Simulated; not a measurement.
# A ladder of settings on glassy nearly rigid 75SiO2-25ZnO (mol %) at 1800 K (143 atoms)

One fixed geometry of glassy nearly rigid 75SiO2-25ZnO (mol %) at 1800 K (143 atoms) is solved on a ladder of settings.

Program: an electronic-structure code. Level of theory: Kohn-Sham DFT, PBE, PAW (set soft_2), plane waves. Results are calculated unless marked as measured.

Most raw output is cut from this account.

### Step 1. The structure

The cell holds 143 atoms: 39 Si, 13 Zn and 91 O. Its edges and angles: a = 12.772 Å, b = 12.772 Å, c = 12.772 Å, α = 90.0°, β = 90.0°, γ = 90.0°. 143 atoms (39 Si, 13 Zn, 91 O) placed at random at 2.71 g/cm³, melted at 4000 K for 10 ps at fixed volume with the Morse and Coulomb pair potential with partial charges (Pedone, Malavasi, Menziani, Cormack and Segre, J. Phys. Chem. B 110, 11780 (2006)). Snapshot at the end of a hold of 10 ps at 1800 K and fixed volume.

Before any run, some limits are plain. The network of bonds at the start is that of the classical potential that made the cell, and needn't be the one that DFT or experiment would give. Sampling is at Γ alone, for a cell whose shortest periodic width is 13 Å.

### Step 2. Plane-wave single point

The first run fixes the reference, at a cutoff of 420 eV.

Contents of input.yaml:

```yaml
crystal:
  lattice:
    - [12.7717, 0.0, 0.0]
    - [0.0, 12.7717, 0.0]
    - [0.0, 0.0, 12.7717]
  atoms:
    - { symbol: Si, position: [0.2731, 0.99105, 0.86372] }
    - { symbol: Si, position: [0.86308, 0.31473, 0.05079] }
    - { symbol: Si, position: [0.38924, 0.07841, 0.08113] }
    - { symbol: Si, position: [0.53052, 0.41814, 0.02064] }
    - { symbol: Si, position: [0.79096, 0.07328, 0.98851] }
    - { symbol: Si, position: [0.1296, 0.75325, 0.29716] }
    - { symbol: Si, position: [0.33588, 0.24506, 0.24016] }
    - { symbol: Si, position: [0.0467, 0.55778, 0.16584] }
    - { symbol: Si, position: [0.60962, 0.113, 0.45576] }
    - { symbol: Si, position: [0.5416, 0.24449, 0.75952] }
    - { symbol: Si, position: [0.98825, 0.11139, 0.27476] }
    - { symbol: Si, position: [0.60262, 0.33269, 0.53833] }
    - { symbol: Si, position: [0.55482, 0.79992, 0.41977] }
    - { symbol: Si, position: [0.08566, 0.53134, 0.70678] }
    - { symbol: Si, position: [0.0006, 0.12508, 0.52987] }
    - { symbol: Si, position: [0.06943, 0.37475, 0.5064] }
    - { symbol: Si, position: [0.74936, 0.38915, 0.83776] }
    - { symbol: Si, position: [0.62525, 0.83788, 0.18801] }
    - { symbol: Si, position: [0.8112, 0.38778, 0.44745] }
    - { symbol: Si, position: [0.18298, 0.21533, 0.84859] }
    - { symbol: Si, position: [0.95397, 0.74276, 0.68722] }
    - { symbol: Si, position: [0.77381, 0.02679, 0.28738] }
    - { symbol: Si, position: [0.37383, 0.11485, 0.44655] }
    - { symbol: Si, position: [0.74, 0.30114, 0.25505] }
    - { symbol: Si, position: [0.05576, 0.84549, 0.88241] }
    - { symbol: Si, position: [0.88583, 0.82584, 0.29747] }
    - { symbol: Si, position: [0.35972, 0.37781, 0.85244] }
    - { symbol: Si, position: [0.7559, 0.60419, 0.70539] }
    - { symbol: Si, position: [0.11028, 0.34889, 0.27165] }
    - { symbol: Si, position: [0.31767, 0.59802, 0.73045] }
    - { symbol: Si, position: [0.49271, 0.42013, 0.23654] }
    - { symbol: Si, position: [0.4987, 0.98858, 0.78442] }
    [... 105 atom lines left out ...]
    - { symbol: O, position: [0.32638, 0.05151, 0.97014] }
    - { symbol: O, position: [0.0703, 0.27617, 0.79068] }
    - { symbol: O, position: [0.60055, 0.83467, 0.30495] }
    - { symbol: O, position: [0.55262, 0.92942, 0.67928] }
    - { symbol: O, position: [0.3518, 0.58426, 0.61487] }
    - { symbol: O, position: [0.63478, 0.0439, 0.55297] }
kpoints:
  mp_grid: { grid: [1, 1, 1] }
hamiltonian:
  xc: pbe
scf:
  occupations: { method: fermi_dirac, width: 0.05 }
output:
  forces: true
  stress: true
  populations: true
  dos:
    method: { smearing: { sigma: 0.08 } }
    de: 0.1
    projected: { site_lists: { O: [O], Si: [Si], Zn: [Zn] } }
  eigenvalues: true
  write_density: true
  write_potential: true
  volumetric_format: npy
```

Launch:

```sh
$ dft run input.yaml --threads 4 --pin off --max-ram 8192MiB --backend cpu --events-out ev --progress --plain --runs-dir out
```

Run time: 36 s. Hardware: 4 threads of Intel Xeon Platinum 8488C (Sapphire Rapids), shared host; peak memory 3.3 GiB.

Read from the output:

```
free energy                                      : -119656.6970 eV
free energy per atom                             : -836.7601 eV/atom
SCF cycles                                       : 11
pressure                                         : 3.005 GPa
r.m.s. force component                           : 2.693 eV/Å
longest force                                    : 11.44 eV/Å
Fermi energy                                     : 4.273 eV
gap (highest filled to lowest empty level) : 1.283 eV
spilling of the projection                       : 0.01217
```

The r.m.s. force component of 2.7 eV/Å and the pressure of 3.0 GPa set the scale for the differences below.

### Step 3. Functional HSE06

HSE06 mixes in a quarter of exact exchange at short range, which counters self-interaction, at a higher cost.

This step: Kohn-Sham DFT, HSE06, PAW (set soft_2), plane waves.

input.yaml: that of step 2 with these lines changed.

```diff
@@ -10,3 +10,3 @@
 hamiltonian:
-  xc: pbe
+  xc: hse06
 scf:
@@ -22,4 +22 @@
   eigenvalues: true
-  write_density: true
-  write_potential: true
-  volumetric_format: npy
```

Wall time 39 s (4 threads); peak memory 0.41 GiB.

The run ended with an error.

The program's message: “Error: memory limit exceeded: the `exchange build` phase needs 12.77 GiB against the run's memory maximum of 8.00 GiB (the exchange builds sum over pairs of orbitals there, since a memory limit declin …”

The refusal is over memory: the job needs 12.77 GiB where 8.00 GiB were allowed.

### Step 4. Functional HSE06

After the refusal for memory the run is tried again with basis.xc_grid typed, in the hope of saving memory. Against the reference, the functional becomes HSE06 and the exchange-correlation grid changes.

input.yaml: that of step 3 with these lines changed.

```diff
@@ -22 +22,3 @@
   eigenvalues: true
+basis:
+  xc_grid: 1
```

It took 40 s on 4 threads; peak memory 0.42 GiB.

The run ended with an error.

The program's message: “Error: memory limit exceeded: the `exchange build` phase needs 12.61 GiB against the run's memory maximum of 8.00 GiB (the exchange builds sum over pairs of orbitals there, since a memory limit declin …”

The refusal is over memory: the job needs 12.61 GiB where 8.00 GiB were allowed.

### Step 5. Functional r2SCAN (500 eV)

The meta-GGA r2SCAN uses the kinetic energy density as well as the density and its gradient. Besides, the cutoff goes from 420 to 500 eV.

This step: Kohn-Sham DFT, r2SCAN, PAW (set soft_2), plane waves.

input.yaml: that of step 4 with these lines changed.

```diff
@@ -10,3 +10,3 @@
 hamiltonian:
-  xc: hse06
+  xc: r2scan
 scf:
@@ -22,3 +22 @@
   eigenvalues: true
-basis:
-  xc_grid: 1
```

Elapsed: 72 s, on 4 threads; peak memory 6.3 GiB; 4.6 min of CPU time.

Forces differ from the reference by 152 meV/Å r.m.s., 5.6 % of their size; the pressure by -4.6 GPa and the gap by +0.45 eV. It took 72 s and 11 cycles; the reference's time can't be set against it, since the two runs asked for unlike analyses.

### Step 6. Functional LDA

LDA has no gradient correction and tends to overbind.

This step: Kohn-Sham DFT, LDA, PAW (set soft_2), plane waves.

input.yaml: that of step 5 with these lines changed.

```diff
@@ -10,3 +10,3 @@
 hamiltonian:
-  xc: r2scan
+  xc: lda
 scf:
```

The job ended after 34 s (4 threads; peak memory 3.1 GiB; 2.1 min of CPU time).

Forces differ from the reference by 195 meV/Å r.m.s., 7.2 % of their size; the pressure by -6.7 GPa and the gap by -0.11 eV.

### Step 7. Functional PBEsol

PBEsol restores the gradient expansion of exchange for slowly varying densities and usually gives shorter bonds in solids than PBE.

This step: Kohn-Sham DFT, PBEsol, PAW (set soft_2), plane waves.

input.yaml: that of step 6 with these lines changed.

```diff
@@ -10,3 +10,3 @@
 hamiltonian:
-  xc: lda
+  xc: pbesol
 scf:
```

Run time: 33 s. Hardware: 4 threads; peak memory 3.3 GiB; 2.1 min of CPU time.

Forces differ from the reference by 73 meV/Å r.m.s., 2.7 % of their size; the pressure by -2.8 GPa and the gap by -0.025 eV.

### Step 8. Another try, on a changed input

A doubtful change is made on purpose, to see how the program answers.

This step: Kohn-Sham DFT, PBE, PAW (set soft_2), plane waves.

input.yaml, the sections that differ from step 7:

```yaml
hamiltonian:
  xc: pbe
scf:
  occupations: { method: fermi_dirac, width: 0.05 }
  mixing: { algorithm: anderson, beta: 1.0, ndim: 1, preconditioner: none }
  max_iter: 80
output:
  forces: true
# crystal, kpoints: as in step 7
```

Wall time 2 min (4 threads); peak memory 3.3 GiB.

Residual by cycle:

cycle, log10 residual and a bar from the least value:
```
        1       -0.3 
        2        0.3 ###
        3        1.1 ######
        4        2.6 #############
        5        4.8 #######################
        6        6.1 #############################
        7        6.3 ##############################
```

The run was cut off at its time limit.

After 7 cycles the residual stands at 2.0e6.

The change made on purpose: scf.mixing.algorithm = "anderson", scf.mixing.beta = 1.0, scf.mixing.ndim = 1 and scf.mixing.preconditioner = "none".

### Step 9. Other settings

PBEsol restores the gradient expansion of exchange for slowly varying densities and usually gives shorter bonds in solids than PBE. Changed here: basis.xc_grid = 1, hamiltonian.dispersion = "d3bj" and hamiltonian.xc = "pbesol".

This step: Kohn-Sham DFT, PBEsol+D3(BJ), PAW (set soft_2), plane waves.

input.yaml, the sections that differ from step 8:

```yaml
hamiltonian:
  xc: pbesol
  dispersion: d3bj
scf:
  occupations: { method: fermi_dirac, width: 0.05 }
output:
  forces: true
  stress: true
  populations: true
  dos:
    method: { smearing: { sigma: 0.15 } }
    de: 0.1
    projected: { site_lists: { O: [O], Si: [Si], Zn: [Zn] } }
  eigenvalues: true
basis:
  xc_grid: 1
# crystal, kpoints: as in step 8
```

Wall time 34 s (4 threads); peak memory 3.2 GiB.

Forces differ from the reference by 73 meV/Å r.m.s., 2.7 % of their size; the pressure by -4.0 GPa and the gap by -0.025 eV.

Runs without a result: functional HSE06 (refused); functional HSE06 (refused).

### Step 10. The ladder side by side

Each row is set against the plane-wave reference (Kohn-Sham DFT, PBE, PAW (set soft_2), plane waves; r.m.s. force component 2.69 eV/Å). Times are for 4 threads of Intel Xeon Platinum 8488C (Sapphire Rapids), shared host. The reference's time includes grids, which some other runs skip.

```tsv
run	Δ force, r.m.s. (meV/Å)	share of r.m.s. force (%)	Δ pressure (GPa)	Δ gap (eV)	cycles	time	host memory (GiB)
reference	-	-	-	-	11	36 s	3.3
functional r2SCAN (500 eV)	152	5.64	-4.61	0.447	11	72 s	6.3
functional LDA	195	7.24	-6.68	-0.106	12	34 s	3.1
functional PBEsol	72.9	2.71	-2.79	-0.0252	11	33 s	3.3
basis.xc_grid = 1, hamiltonian.dispersion = "d3bj" and hamiltonian.xc = "pbesol"	73.1	2.72	-3.98	-0.0252	11	34 s	3.2
```

### Step 11. The reference in detail

With the settings judged, the reference run is read for its physics.

Neighbours are counted within 2.16 Å (O-Si), 2.50 Å (O-Zn).

Length of the force by element and coordination:

```tsv
element	coordination	atoms	mean length of the force (eV/Å)	spread	least	most
O	all	91	3.54	2.33	0.590	11.4
O	2	72	3.63	2.36	0.590	11.4
O	3	19	3.21	2.18	0.652	8.88
Si	all	39	5.63	2.21	1.46	11.4
Zn	all	13	1.68	0.811	0.771	3.36
Zn	3	7	1.78	0.975	0.783	3.36
Zn	4	6	1.57	0.540	0.771	2.26
```

Löwdin charges by element and coordination (they lack the spilled electrons, 0.073 e an atom on average):

```tsv
element	coordination	atoms	mean charge (e)	spread	least	most
O	all	91	-0.842	0.0785	-0.998	-0.748
O	2	72	-0.828	0.0721	-0.997	-0.748
O	3	19	-0.897	0.0781	-0.998	-0.810
Si	all	39	1.74	0.0447	1.63	1.83
Zn	all	13	1.48	0.0142	1.46	1.51
Zn	3	7	1.48	0.0159	1.46	1.51
Zn	4	6	1.48	0.0116	1.46	1.49
```

Density of states as counts of states in windows of 1 eV (from the Fermi level), total and the larger projections:

```tsv
from (eV)	to (eV)	total	O p	Zn d	Si p	O s
-18	-17	16.8	0.2	0.1	2.1	13.7
-17	-13	0.0	0.0	0.0	0.0	0.0
-13	-12	0.2	0.1	0.0	0.0	0.0
-12	-11	13.3	8.9	0.1	0.6	0.6
-11	-10	18.7	12.8	0.2	1.4	0.9
-10	-9	24.7	16.8	1.1	2.5	0.9
-9	-8	45.7	28.7	8.1	5.4	0.8
-8	-7	97.7	34.5	53.8	6.7	0.7
-7	-6	92.4	37.3	45.5	5.5	1.4
-6	-5	83.3	60.7	11.3	5.1	2.6
-5	-4	92.9	79.4	4.5	3.9	2.0
-4	-3	90.0	81.1	2.7	2.6	1.2
-3	-2	71.9	66.7	1.3	1.7	0.7
-2	-1	39.4	37.2	0.5	0.7	0.3
-1	0	5.8	5.5	0.1	0.1	0.0
0	1	2.0	0.3	0.0	0.0	0.3
1	2	6.8	1.2	0.1	0.4	0.8
2	3	14.5	2.4	0.1	1.2	1.5
3	4	20.4	3.0	0.0	4.6	2.3
4	5	30.1	3.4	0.0	8.3	2.8
```

The curve was stored every 0.10 eV, coarse against its broadening of 0.08 eV, so these counts are rough.

Between -23 and -18 eV lie 165 more states.

The levels nearest the highest filled one (over half full), pooled over k-points and spins:

```tsv
level less the highest filled one (eV)	occupation
-0.557	2
-0.550	2
-0.422	2
-0.335	2
-0.273	2
0	2
1.28	0
1.94	0
2.27	0
2.44	0
2.65	0
2.72	0
```

Valence density in the ac plane at fractional y = 0.104, with atoms of Si and Zn and O within 0.2 Å of it. It is the smooth field of the valence electrons, not physical close to the nuclei.

Ten steps, logarithmic in the rise over the least value, from '0' (0 e/Å³) to '9' (17 e/Å³), each cell a mean:
```
000112110134431000000024654211210000
000112110123321000000001221222210000
000011122211100000000000001233210000
000001356641000012331000000122100000
000001367752000135764200000011100000
000000245531000135764200000001110000
000000111110000012332100000001221000
000000234210000000000000000001122110
000112489632211000000000000001245421
122222489634554100000122100001467642
123332234335675210001233210001356542
122221100123553211111233210000012221
322100000012221245542112210000000112
653100000011111467763213331000000124
775200000012222356643235664100000136
553100000011111112211135764211111134
221100000000100000000013432223554322
122100000000000000000000111124776421
344321000000000000000000000013565322
345431000011111011100000000001121111
123322100012221234431000000000000000
001122100012221357763111211000000000
000011000011211356652124553211110000
000011000123322122221136775322211000
```
Columns run along a (12.8 Å), rows up along c (12.8 Å). Atoms in or near the plane, at fractional coordinates: Si at (0.61, 0.46), Si at (0.99, 0.27), Si at (0.37, 0.45), Zn at (0.22, 0.62), O at (0.23, 0.81), O at (0.51, 0.78), O at (0.01, 0.39), O at (0.49, 0.42), O at (0.87, 0.26), O at (0.50, 0.08), O at (0.89, 0.59), O at (0.68, 0.01).

(Continued in part 2 of 2.)

[Logs are printed without paths, hosts, clocks, repeated set-up lines and the standing remarks that a program may print on its own settings, such as how far it seeks lower states.]

[Hosts, paths, dates, database ids (printed as entryN), source tags and the programs' standing remarks are cut or masked in the printed files.]
